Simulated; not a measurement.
## SrZrS3 (Pnma): G0W0 under other settings

A base run on SrZrS3 (Pnma), then changed inputs.

Program: an electronic-structure code. Level of theory: G0W0 on LDA, plane waves, PAW. Results are calculated unless marked as measured.

## (1) The structure

The structure is orthorhombic, space group Pnma (No. 62). The conventional cell has a = 7.103 Å, b = 9.758 Å, c = 6.731 Å, α = 90.00°, β = 90.00°, γ = 90.00°. Nearest to Sr lie 8 S at 2.96 to 3.38 Å. Nearest to Zr lie 6 S at 2.53 to 2.56 Å. Nearest to S lie 2 Zr at 2.53 Å and 2 Sr at 2.96 to 2.97 Å. Nearest to S lie 2 Zr at 2.54 to 2.56 Å and 3 Sr at 3.00 to 3.38 Å. Farther neighbours and most contacts between anions are not listed.

Geometry: measured lattice cell, ions relaxed with LDA; the structure entry is the Materials Project's. The runs that relaxed it are not among those shown. The default PAW set here is soft_2. Its files were made with PBE.

## (2) The base run: 2×2×2 mesh, 1392 empty bands, screening to 120 eV

G0W0 replaces the xc potential by the self-energy, built once from these orbitals. Only a window of levels is corrected, while the sums run over the empty bands that the input names.

Contents of input.yaml:

```yaml
crystal:
  lattice:
    - [7.103, 0.0, 0.0]
    - [0.0, 9.758, 0.0]
    - [0.0, 0.0, 6.731]
  atoms:
    - { symbol: Sr, position: [0.0807734356, 0.25, 0.4749539902] }
    - { symbol: Sr, position: [0.4192265644, 0.75, 0.9749539902] }
    - { symbol: Sr, position: [0.5807734356, 0.25, 0.0250460098] }
    - { symbol: Sr, position: [0.9192265644, 0.75, 0.5250460098] }
    - { symbol: Zr, position: [0.0, 0.0, 0.0] }
    - { symbol: Zr, position: [0.5, 0.0, 0.5] }
    - { symbol: Zr, position: [0.5, 0.5, 0.5] }
    - { symbol: Zr, position: [0.0, 0.5, 0.0] }
    - { symbol: S, position: [0.5196191021, 0.75, 0.4027317495] }
    - { symbol: S, position: [0.9803808979, 0.25, 0.9027317495] }
    - { symbol: S, position: [0.0196191021, 0.75, 0.0972682505] }
    - { symbol: S, position: [0.4803808979, 0.25, 0.5972682505] }
    - { symbol: S, position: [0.3026785103, 0.0502321861, 0.1933251805] }
    - { symbol: S, position: [0.1973214897, 0.9497678139, 0.6933251805] }
    - { symbol: S, position: [0.8026785103, 0.4497678139, 0.3066748195] }
    - { symbol: S, position: [0.6973214897, 0.5502321861, 0.8066748195] }
    - { symbol: S, position: [0.3026785103, 0.4497678139, 0.1933251805] }
    - { symbol: S, position: [0.1973214897, 0.5502321861, 0.6933251805] }
    - { symbol: S, position: [0.8026785103, 0.0502321861, 0.3066748195] }
    - { symbol: S, position: [0.6973214897, 0.9497678139, 0.8066748195] }
kpoints:
  mp_grid: { grid: [2, 2, 2] }
hamiltonian:
  xc: lda
scf:
  occupations: { method: fixed }
gw:
  n_empty_bands: 1392
  ecut_chi: 120.0
  qp_bands: [v2, c2]
  qp_kpoints: band_edges
  screening: { model: contour_deformation }
```

Run with:

```bash
dft run input.yaml --threads 32 --pin off --max-ram 129024MiB --backend cuda --events-out ev --progress --plain --runs-dir out --devices 1 --max-vram 157GiB  # rebuilt from the run's record
```

Numbers of over 12 decimals in the logs are rounded to 6 here.

The program printed:

```text
GPUs: using 1 of 1 available (devices: 1).
Engine: dft, aarch64-unknown-linux-gnu
Pseudopotentials: kind: paw
Pseudopotential: Sr, paw, valence charge 10, recommended cutoff 420 eV (normal), Sr.paw
Pseudopotential: Zr, paw, valence charge 12, recommended cutoff 420 eV (normal), Zr.paw
Pseudopotential: S, paw, valence charge 6, recommended cutoff 420 eV (normal), S.paw
Functional definition: SPW92
  exchange = slater_x
  correlation = pw_c
device memory: the entry about to start is reckoned to put 11.9 GiB on a device that reports 182.5 GiB free (of which the cap on the GPU budget leaves the run 157.0 GiB)
GPU FFT provider: cuFFT
GPU libraries: cuBLAS 13.8.1, cuFFT 12.4.0, cuSOLVER 12.3.2
GPU matrix products: emulated (plane waves: as basis.precision tells), large ones in fixed point in workspaces of 1.00 GiB
Crystal: 20 atoms, lattice volume = 466.533 Å³
Basis set: ecut = 420 eV, 9129 PW (Γ)
Bands: 100, of which v1, the nominal top of the filled ones, is band 80 counted from 1 (79 counted from 0)
Symmetry: 8 space group operations
Space group: Pnma (ITA 62), of the structure as read, at distance tolerance 7.8e-5 Å
k-points: 8
Non-local potential: Sr, projectors of the file, l = 0: 3, l = 1: 2, l = 2: 2
Non-local potential: Zr, projectors of the file, l = 0: 3, l = 1: 2, l = 2: 2, l = 3: 2
Non-local potential: S, projectors of the file, l = 0: 2, l = 1: 2, l = 2: 2
PAW form: soft (Blöchl's): semilocal exchange-correlation on the pseudo side does not see the compensation charge
PAW frozen core: Sr, regenerated for the run's functional, and the local potential with it (the file was generated under x = pbe(κ = 0.804, μ = 0.219515), c = pbe(β = 0.066725))
PAW frozen core: Zr, regenerated for the run's functional, and the local potential with it (the file was generated under x = pbe(κ = 0.804, μ = 0.219515), c = pbe(β = 0.066725))
PAW frozen core: S, regenerated for the run's functional, and the local potential with it (the file was generated under x = pbe(κ = 0.804, μ = 0.219515), c = pbe(β = 0.066725))
PAW one-centre angular grid: Sr, 110 points (default); XC on 64 Gauss nodes
PAW one-centre angular grid: Zr, 590 points (default); XC on 64 Gauss nodes
PAW one-centre angular grid: S, 110 points (default); XC on 64 Gauss nodes
Initial density: superposition of atomic densities (neutral atoms: chi_scale 0, normalization atom), corrected by the library's trained network
Initial wavefunctions: pseudopotential atomic-orbital guess
GPU buffer pool allocated for 155520 grid points (all kernels)
GPU transforms: local potential and band sums: pruned to the plane-wave sphere, on 48×72×45
Functional: x = slater, c = lda
[...]
SCF 1 converged in 7 iterations: F = -40558.738258 eV  dr2 = 3.63e-8
[...]
device memory: the entry about to start is reckoned to put 14.4 GiB (of the 15.0 GiB reckoned in all, the device holds 0.6 GiB already) on a device that reports 181.9 GiB free (of which the cap on the GPU budget leaves the run 156.4 GiB)
NSCF: frozen V_eff on 8 k-points
[...]
device memory: the entry about to start is reckoned to put 38.1 GiB on a device that reports 182.5 GiB free (of which the cap on the GPU budget leaves the run 157.0 GiB)
NSCF: frozen V_eff on 8 k-points
G₀W₀ screening: q 1/8
[... further progress lines ...]
SCF converged after 7 iterations
Free energy (F): -40558.738258 eV
Harris-Foulkes:  -40558.738258 eV  (|F-HF|=2.13e-8)
Internal energy: -40558.738258 eV  (E = F + TS)
E sigma→0 (E₀):  -40558.738258 eV
Fermi energy:    6.990864 eV
--- Per-component energies (eV) ---
  E_band       = -980.310759
  E_kinetic    = 3607.242528
  E_local      = -7416.336793  (includes V_loc(G=0)·N_el)
  E_nonlocal   = 1501.823741
  E_hartree    = 2185.016142
  E_xc         = -2492.023401
  E_vxc        = -2473.631270  (∫ρ·V_xc dr)
  E_paw        = -28607.601624  (= ΣΔE_a)
  E_vpaw       = -569.444718  (= ΣTr[D̂ρ^β])
  E_aug_tail   = 0.000101  (compensation charges beyond the density's cutoff)
  E_ewald      = -9341.355466
  E_core_change = 4.496516  (= ΣΔE_core)
  E_smearing   = -0.000000  (= −TS)
  E_closure    = 0.000000  (closes the sum)
  Σ components = -40558.738258   (vs F -40558.738258, Δ=0.00e0)
--- Band table (eV; the first three rows and the last of 8) ---
[... rows of the band table ...]
--- G₀W₀: contour deformation, 7 samples at zero and on the imaginary axis and 1 off it, 8 q-points, 1392 empty bands' worth ---
  eigenvalues of the whole cell's RPA ε∞ on this k-mesh (on a slab, of 1 + 4πα/V) = 12.2059, 12.8600, 15.0806; static W/v taken at q = 0 is 0.073571
  gw.qp_kpoints: band_edges: 8 of 8 stored k-points solved, in 1 pass; an edge of the gap read off the rows below is read off those points alone
    ik  band        ε_KS         Σx   Σc(E_QP)       V_xc       Z   E_QP_lin       E_QP  E_QP is
     0    79      6.9554   -18.1854     2.0070   -15.8176  0.7233     6.5903     6.5946  root
     0    80      6.9909   -18.1316     1.9122   -15.8694  0.7257     6.6371     6.6409  root
     0    81      8.0409    -9.7241    -4.6281   -14.9731  0.7390     8.6753     8.6618  root
     0    82      8.0819   -10.0630    -4.5244   -15.1693  0.7354     8.6755     8.6638  root
     1    79      6.5714   -17.5635     2.1601   -15.0329  0.7130     6.1959     6.2010  root
     1    80      6.5714   -17.5635     2.1601   -15.0329  0.7130     6.1959     6.2010  root
     1    81      9.0792    -9.4830    -5.0029   -15.0816  0.7252     9.6895     9.6749  root
     1    82      9.0792    -9.4830    -5.0029   -15.0816  0.7252     9.6895     9.6749  root
[...]
7    79      6.4745   -17.4479     2.1906   -14.9030  0.7106     6.1155     6.1202  root
     7    80      6.4745   -17.4479     2.1906   -14.9030  0.7106     6.1155     6.1202  root
     7    81      8.9922   -10.5297    -4.6900   -15.7773  0.7205     9.5604     9.5498  root
     7    82      8.9922   -10.5297    -4.6900   -15.7773  0.7205     9.5604     9.5498  root
```

It took 25 s on 1 × NVIDIA GB200 with 32 threads of Arm Neoverse V2, shared host; peak memory 5.9 GiB.

This step gave:

| Item | Value |
| --- | --- |
| bands summed | 1472 |
| RPA ε∞ on this mesh (eigenvalues) | 12.21, 12.86, 15.08 |
| plane waves in the screening matrix | 1401 |
| q-points in the mesh | 8 |
| G0W0 gap on the mesh | 2.021 eV |
| k of the valence top | 0, 0, 0 |
| k of the conduction bottom | 0, 0, 0 |
| starting gap on the mesh | 1.050 eV |
| Z at the valence top | 0.7257 |
| Z at the conduction bottom | 0.7390 |
| least direct G0W0 gap on the computed points | 2.021 eV |

The gap on the mesh goes from 1.05 eV to 2.02 eV, a correction of +0.97 eV. Between the two edge states, bare exchange in place of the xc potential would open the gap by 7.51 eV, and correlation takes back 6.54 eV.

## (3) Variant: wavefunction cutoff

Edit input.yaml of step 2 so:

```diff
@@ -33,4 +33,4 @@
 gw:
-  n_empty_bands: 1392
-  ecut_chi: 120.0
+  n_empty_bands: 1059
+  ecut_chi: 100
   qp_bands: [v2, c2]
@@ -38 +38,3 @@
   screening: { model: contour_deformation }
+basis:
+  ecutwfc: 350
```

The program printed:

```text
Warning: basis.ecutwfc = 350 eV is below the records' recommended 420 eV, and the density's cutoff is lower with it unless basis.ecutrho_ratio is high enough to keep the records' density cutoff: compare with a run at a higher cutoff
GPUs: using 1 of 1 available (devices: 1).
[...]
GPU FFT provider: cuFFT
GPU libraries: cuBLAS 13.8.1, cuFFT 12.4.0, cuSOLVER 12.3.2
[...]
Crystal: 20 atoms, lattice volume = 466.533 Å³
Basis set: ecut = 350 eV, 6937 PW (Γ)
Bands: 100, of which v1, the nominal top of the filled ones, is band 80 counted from 1 (79 counted from 0)
Symmetry: 8 space group operations
[...]
k-points: 8
[...]
GPU buffer pool allocated for 121500 grid points (all kernels)
[...]
SCF iter   1: F=—  HF=-40558.744751 eV  |F-HF|=—  |Δ(HF+E_count)|=         —  Δρ=6.14e-3  dr2=2.15e-1  ethr=1.77e-3  ⟨swp⟩=5.2  Hψ=3082  notcnv=0  defer=130
[...]
SCF iter   7: F=-40558.697213 eV  HF=-40558.697213 eV  |F-HF|=3.11e-8  |Δ(HF+E_count)|=   9.31e-9  Δρ=2.31e-6  dr2=4.90e-8  ethr=6.25e-11  ⟨swp⟩=15.1  Hψ=4034  notcnv=0
SCF 1 converged in 7 iterations: F = -40558.697213 eV  dr2 = 4.90e-8
[...]
NSCF: frozen V_eff on 8 k-points
[...]
G₀W₀ screening: q 1/8
[... further progress lines ...]
SCF converged after 7 iterations
Free energy (F): -40558.697213 eV
[...]
Internal energy: -40558.697213 eV  (E = F + TS)
E sigma→0 (E₀):  -40558.697213 eV
Fermi energy:    6.991601 eV
[...]
--- Band table (eV; the first three rows and the last of 8) ---
[... rows of the band table ...]
[...]
bands read: the sum over 1139 bands ends inside a degenerate multiplet in 7 slots, whose members it reads at an even weight; the widest, k=6: bands 1137 to 1140 (counted from 1) at 3/4 each
[...]
0    79      6.9562   -18.1853     2.0923   -15.8174  0.7243     6.6783     6.6807  root
     0    80      6.9916   -18.1314     1.9992   -15.8693  0.7267     6.7267     6.7287  root
     0    81      8.0409    -9.7246    -4.5704   -14.9735  0.7398     8.7362     8.7194  root
     0    82      8.0820   -10.0632    -4.4642   -15.1694  0.7362     8.7387     8.7239  root
     1    79      6.5717   -17.5633     2.2355   -15.0328  0.7139     6.2736     6.2767  root
     1    80      6.5717   -17.5633     2.2355   -15.0328  0.7139     6.2736     6.2767  root
     1    81      9.0794    -9.4835    -4.9436   -15.0821  0.7261     9.7527     9.7344  root
     1    82      9.0794    -9.4835    -4.9436   -15.0821  0.7261     9.7527     9.7344  root
[...]
7    79      6.4747   -17.4478     2.2645   -14.9028  0.7115     6.1913     6.1941  root
     7    80      6.4747   -17.4478     2.2645   -14.9028  0.7115     6.1913     6.1941  root
     7    81      8.9923   -10.5302    -4.6235   -15.7776  0.7215     9.6304     9.6163  root
     7    82      8.9923   -10.5302    -4.6235   -15.7776  0.7215     9.6304     9.6163  root
```

The job ended after 13 s (1 × NVIDIA GB200 with 32 threads; peak memory 4 GiB).

The G0W0 gap on the mesh is 1.991 eV.

Against the base:

| setting | base | variant |
| --- | --- | --- |
| empty bands | 1392 | 1059 |
| screening cutoff (eV) | 120.0 | 100 |
| typed cutoff | - | 350 |

| quantity | variant | base |
| --- | --- | --- |
| starting gap on the mesh | 1.049 | 1.050 |
| G0W0 gap on the mesh | 1.991 | 2.021 |
| least direct G0W0 gap on the computed points | 1.991 | 2.021 |
| Z at the valence top | 0.727 | 0.726 |
| Z at the conduction bottom | 0.740 | 0.739 |

## (4) Variant: low screening cutoff

Edit input.yaml of step 3 so:

```diff
@@ -33,4 +33,4 @@
 gw:
-  n_empty_bands: 1059
-  ecut_chi: 100
+  n_empty_bands: 1392
+  ecut_chi: 40
   qp_bands: [v2, c2]
@@ -38,3 +38 @@
   screening: { model: contour_deformation }
-basis:
-  ecutwfc: 350
```

The program printed:

```text
GPUs: using 1 of 1 available (devices: 1).
[...]
GPU FFT provider: cuFFT
GPU libraries: cuBLAS 13.8.1, cuFFT 12.4.0, cuSOLVER 12.3.2
[...]
Crystal: 20 atoms, lattice volume = 466.533 Å³
Basis set: ecut = 420 eV, 9129 PW (Γ)
Bands: 100, of which v1, the nominal top of the filled ones, is band 80 counted from 1 (79 counted from 0)
Symmetry: 8 space group operations
[...]
k-points: 8
[...]
GPU buffer pool allocated for 155520 grid points (all kernels)
[...]
SCF iter   1: F=—  HF=-40558.786402 eV  |F-HF|=—  |Δ(HF+E_count)|=         —  Δρ=6.21e-3  dr2=2.18e-1  ethr=1.77e-3  ⟨swp⟩=5.0  Hψ=3173  notcnv=0  defer=117
[...]
SCF iter   7: F=-40558.738258 eV  HF=-40558.738258 eV  |F-HF|=2.13e-8  |Δ(HF+E_count)|=   7.91e-8  Δρ=1.99e-6  dr2=3.63e-8  ethr=6.25e-11  ⟨swp⟩=16.0  Hψ=4075  notcnv=0
SCF 1 converged in 7 iterations: F = -40558.738258 eV  dr2 = 3.63e-8
[...]
G₀W₀ screening: q 1/8
[... further progress lines ...]
SCF converged after 7 iterations
Free energy (F): -40558.738258 eV
[...]
Internal energy: -40558.738258 eV  (E = F + TS)
E sigma→0 (E₀):  -40558.738258 eV
Fermi energy:    6.990864 eV
[...]
--- Band table (eV; the first three rows and the last of 8) ---
[... rows of the band table ...]
[...]
0    79      6.9554   -18.1854     2.3758   -15.8176  0.7350     6.9633     6.9633  root
     0    80      6.9909   -18.1316     2.2850   -15.8694  0.7375     7.0137     7.0137  root
     0    81      8.0409    -9.7241    -4.4564   -14.9731  0.7460     8.8590     8.8336  root
     0    82      8.0819   -10.0630    -4.3353   -15.1693  0.7427     8.8768     8.8530  root
     1    79      6.5714   -17.5635     2.4746   -15.0329  0.7246     6.5154     6.5155  root
     1    80      6.5714   -17.5635     2.4746   -15.0329  0.7246     6.5154     6.5155  root
     1    81      9.0792    -9.4830    -4.8216   -15.0816  0.7330     9.8846     9.8562  root
     1    82      9.0792    -9.4830    -4.8216   -15.0816  0.7330     9.8846     9.8562  root
[...]
7    79      6.4745   -17.4479     2.4986   -14.9030  0.7223     6.4281     6.4282  root
     7    80      6.4745   -17.4479     2.4986   -14.9030  0.7223     6.4281     6.4282  root
     7    81      8.9922   -10.5297    -4.4655   -15.7773  0.7296     9.8002     9.7743  root
     7    82      8.9922   -10.5297    -4.4655   -15.7773  0.7296     9.8002     9.7743  root
```

The job ended after 15 s (1 × NVIDIA GB200 with 32 threads; peak memory 4.5 GiB).

Against the base:

| setting | base | variant |
| --- | --- | --- |
| screening cutoff (eV) | 120.0 | 40 |

| quantity | variant | base |
| --- | --- | --- |
| starting gap on the mesh | 1.050 | 1.050 |
| G0W0 gap on the mesh | 1.820 | 2.021 |
| least direct G0W0 gap on the computed points | 1.820 | 2.021 |
| Z at the valence top | 0.738 | 0.726 |
| Z at the conduction bottom | 0.746 | 0.739 |

## (5) Summary of results

```yaml
base: 2.02 eV, 25 s
wavefunction_cutoff: 1.99 eV, 13 s
low_screening_cutoff: 1.82 eV, 15 s
```

**Reading.** Wavefunction cutoff: the gap moves by −0.03 eV (the plane-wave cutoff goes from 420 to 350 eV). The variant differs from the base in empty bands, screening cutoff and typed cutoff together, so the change can't be laid to one of them. Low screening cutoff: the gap moves by −0.20 eV; such settings are too crude to quote. All runs here use a coarse mesh and modest cutoffs; they test settings and are not final values. The 2×2×2 mesh is coarse for this cell (its supercell is 13 Å along the shortest edge). The RPA ε∞ on it, from the LDA start, is 12.21, 12.86 and 15.08; such meshes misread the long-range screening, most where the gap is narrow. The many-body steps are scalar-relativistic: spin-orbit coupling is not in them.

[Paths, hosts, dates, memory and timing lines, banners, echoed tables and standing remarks are left out of the program output.]

[Logs are printed without paths, hosts, clocks, repeated set-up lines and the standing remarks that a program may print on its own settings, such as how far it seeks lower states.]

[Runs of the session that timed out or met a known fault of the program may be left out.]

[Cells called generated may have been cut or substituted from an entry of the Crystallography Open Database or the Materials Project.]

[Hosts, paths, dates, database ids (printed as entryN), source tags and the programs' standing remarks are cut or masked in the printed files.]
